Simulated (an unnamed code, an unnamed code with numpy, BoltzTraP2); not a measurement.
# SiC (Moissanite 3C): band edges, effective masses and transport, part 3 of 3

Aim: where do the bands of SiC (Moissanite 3C) have their extrema, how heavy are electrons and holes, and what Seebeck coefficient follows?

unnamed code; DFT LDA, scalar-relativistic, plane waves, PAW.

So far, gap on the ground-state mesh (eV): 1.32 in steps 2, 3 and 5. Also hole density-of-states mass at 300 K (m_e): step 6 (Boltzmann transport at constant relaxation time) 3.31.

### 7. The same bands in BoltzTraP2 (continued)

Resolved: 1.6 or more steps of the interpolation mesh to the thermal or Fermi wavevector, and some 400 points in the thermal shell; interpolated between the rows of .condtens and .halltens to the stated doping; x, y and z agree. Transport, by row:

```
T (K)  doping (cm^-3, + holes)  mu - E_VBM (eV)  S x (uV/K)  sigma/tau x (1/(Ω m s))  kappa_e/tau x (W/(m K s))  R_H xyz, B along z (cm³/C)  resolved by the mesh
  250                 -1.00e21            1.802       -27.2                  7.62e19                    4.95e14                    -0.00582                    no
  250                 -3.00e20            1.544       -36.7                  2.57e19                    1.58e14                     -0.0192                    no
  250                 -1.00e20            1.427       -72.6                  9.00e18                    5.27e13                     -0.0584                    no
  250                 -3.00e19            1.361      -151.3                  2.78e18                    1.43e13                      -0.193                    no
  250                 -1.00e19            1.323      -225.6                  9.42e17                    4.76e12                      -0.573                    no
  250                 -1.00e18            1.267      -419.8                  9.43e16                    4.35e11                       -5.74                    no
  250                  1.00e18           0.1026       604.9                  5.03e16                    2.09e11                        5.07                    no
  250                  1.00e19           0.0523         407                  5.01e17                    2.10e12                       0.506                    no
  250                  3.00e19           0.0274       313.5                  1.49e18                    6.39e12                       0.168                    no
  250                  1.00e20          -0.0032       214.8                  4.80e18                    2.19e13                      0.0499                    no
  250                  3.00e20            -0.04       137.5                  1.35e19                    6.64e13                      0.0156                    no
  250                  1.00e21          -0.1107        67.9                  4.07e19                    2.43e14                     0.00429                    no
  500                 -1.00e21            1.797         -37                  7.78e19                    9.14e14                    -0.00564                   yes
  500                 -3.00e20            1.538       -74.7                  2.57e19                    2.85e14                     -0.0191                    no
  500                 -1.00e20            1.413        -137                  8.97e18                    9.14e13                     -0.0574                    no
  500                 -3.00e19            1.331      -225.3                  2.75e18                    2.62e13                      -0.191                    no
  500                 -1.00e19            1.274      -314.9                  9.21e17                    8.59e12                      -0.573                    no
  500                 -1.00e18             1.17      -510.9                  9.23e16                    8.50e11                       -5.73                    no
  500                  1.00e18           0.2481       692.2                  4.46e16                    3.80e11                        4.64                   yes
  500                  1.00e19           0.1484       494.1                  4.46e17                    3.82e12                       0.463                   yes
  500                  3.00e19           0.1001         400                  1.33e18                    1.15e13                       0.154                   yes
  500                  1.00e20           0.0447       298.3                  4.40e18                    3.85e13                      0.0457                   yes
  500                  3.00e20          -0.0128       209.1                  1.29e19                    1.17e14                      0.0148                   yes
  500                  1.00e21          -0.0999       121.9                  4.11e19                    4.08e14                     0.00421                   yes
  750                 -1.00e21            1.791       -54.2                  7.70e19                    1.32e15                    -0.00565                   yes
  750                 -3.00e20            1.526      -107.6                  2.53e19                    4.01e14                     -0.0191                    no
  750                 -1.00e20            1.389      -180.6                  8.79e18                    1.28e14                     -0.0574                    no
  750                 -3.00e19            1.286      -275.3                  2.68e18                    3.75e13                      -0.191                   yes
  750                 -1.00e19            1.208      -367.2                  8.97e17                    1.24e13                      -0.574                   yes
  750                 -1.00e18            1.056      -564.2                  8.99e16                    1.23e12                       -5.74                   yes
  750                  1.00e18           0.4092         742                  4.23e16                    5.49e11                        4.44                   yes
  750                  1.00e19             0.26         544                  4.22e17                    5.40e12                       0.444                   yes
  750                  3.00e19           0.1881       449.7                  1.27e18                    1.62e13                       0.148                   yes
  750                  1.00e20           0.1073         347                  4.20e18                    5.43e13                      0.0441                   yes
  750                  3.00e20           0.0276       255.3                  1.24e19                    1.65e14                      0.0145                   yes
  750                  1.00e21          -0.0804         161                  4.03e19                    5.68e14                     0.00424                   yes
```

### 8. Transport again, with the gap or the interpolation changed

A gap that is too small overstates the minority carriers when hot, so the conduction bands are shifted up rigidly.

This step: DFT LDA, scalar-relativistic, plane waves, PAW (unnamed code with numpy post-processing).

Numbers from this step:

```yaml
gap_used: 2.39 eV
```

Mean of the diagonal. The Seebeck coefficient by n-type doping:

```
n-type doping (cm^-3)  300 K (μV/K)  600 K (μV/K)  900 K (μV/K)
               1.0e17          -642          -732          -786
               1.0e18          -444          -534          -588
               3.0e18          -350          -440          -493
               1.0e19          -250          -338          -390
               3.0e19             -          -247          -298
               1.0e20         -89.8          -155          -202
               3.0e20         -46.8         -89.1          -125
               1.0e21         -21.9         -43.7         -64.9
```

Mean of the diagonal. Seebeck coefficient against p-type doping:

```
p-type doping (cm^-3)  300 K (μV/K)  600 K (μV/K)  900 K (μV/K)
               1.0e17           830           913           963
               1.0e18           631           715           764
               3.0e18           537           620           670
               1.0e19           433           517           566
               3.0e19           339           422           471
               1.0e20           239           320           368
               3.0e20           153           229           276
               1.0e21          79.5           138           180
```

Settings: bands on 24×24×24 points, 2526 star functions (5 a point), sums on 120×120×120; conduction bands shifted by 1.07 eV, to a gap of 2.39 eV (a typed value near the measured gaps).

For p-type 1e18 cm⁻³ at 900 K the Seebeck coefficient goes from 755 to 764 µV/K.

### 9. Summary of results

```
gap                                                      : 1.317 eV, indirect
valence-band maximum                                     : Γ
conduction-band minimum                                  : X
electron masses (mₑ)                                     : 0.223, 0.223, 0.658
electron valleys                                         : 3
hole masses along [100], from the top branch down (mₑ)   : 0.591, 0.591, 0.379
hole masses along [111], from the top branch down (mₑ)   : 1.64, 1.64, 0.208
Seebeck coefficient at 300 K, n-type 1e19 cm⁻³ (x, y, z) : -250, -250, -250 µV/K
Seebeck coefficient at 300 K, p-type 1e19 cm⁻³ (x, y, z) : 433, 433, 433 µV/K
```

In words: SiC (Moissanite 3C) has an indirect gap of 1.32 eV at this level, from Γ to X, with conductivity masses of 0.29 mₑ (from the curvature) for electrons and 0.58 mₑ (thermal average) for holes. The conduction valley is anisotropic: its heaviest mass is 3.0 times its lightest. The valence top is 3-fold degenerate, so holes have several branches whose masses depend on direction. At 1e20 cm⁻³ and 300 K the power factor over τ is larger for holes, by a factor of 3.7; equal relaxation times are assumed, which favours heavy bands. At low doping and high temperature, carriers excited across this gap cut the Seebeck coefficient and raise the Lorenz number. Between 1e17 and 1e18 cm⁻³ the Seebeck coefficient of holes falls by 198 µV/K, the (k/e) ln 10 = 198 µV/K a decade of a non-degenerate gas. Semilocal functionals usually give gaps that are too small, and light masses that are too light along with them. The cell is held at the given size, where this functional leaves a pressure of -4.4 GPa; gaps, masses and elastic constants belong to that cell. Without spin–orbit coupling the valence top is threefold; the coupling would split off one band and change the heavy-hole masses.

Computed beside measured:

| quantity | measured | LDA |
| --- | --- | --- |
| band gap (least gap) (eV) | 2.4 | 1.32 (-1.08 eV) |

Measured values from pmc:7200658 (2020).

**Verdict.** The band gap is off by -1.08 eV: a clear miss. Local and semilocal functionals usually give gaps below the measured ones. Zero-point and thermal motion shift the measured gap.

Measured cost of this study's runs, whether or not they are used above (LDA, SiC, 2 atoms), all on 4 threads of Arm Neoverse V1, shared host:

| program | run | k-mesh | cutoff | dense mesh | wall time |
| --- | --- | --- | --- | --- | --- |
| unnamed code | SCF | 10×10×10 | 420 eV | – | 0.6 s |
| unnamed code | SCF, dense-mesh levels and bands, from a saved state | 10×10×10 | 420 eV | 24×24×24 | 2.5 s |
| BoltzTraP2 | BoltzTraP2 interpolation and integration | – | – | 24×24×24 | 8.4 s |

[Launcher and loader lines and one remark on files are left out of these logs.]

[Logs are printed without paths, hosts, clocks, repeated set-up lines and the standing remarks that a program may print on its own settings, such as how far it seeks lower states.]

[Hosts, paths, dates, database ids (printed as entryN), source tags and the programs' standing remarks are cut or masked in the printed files.]
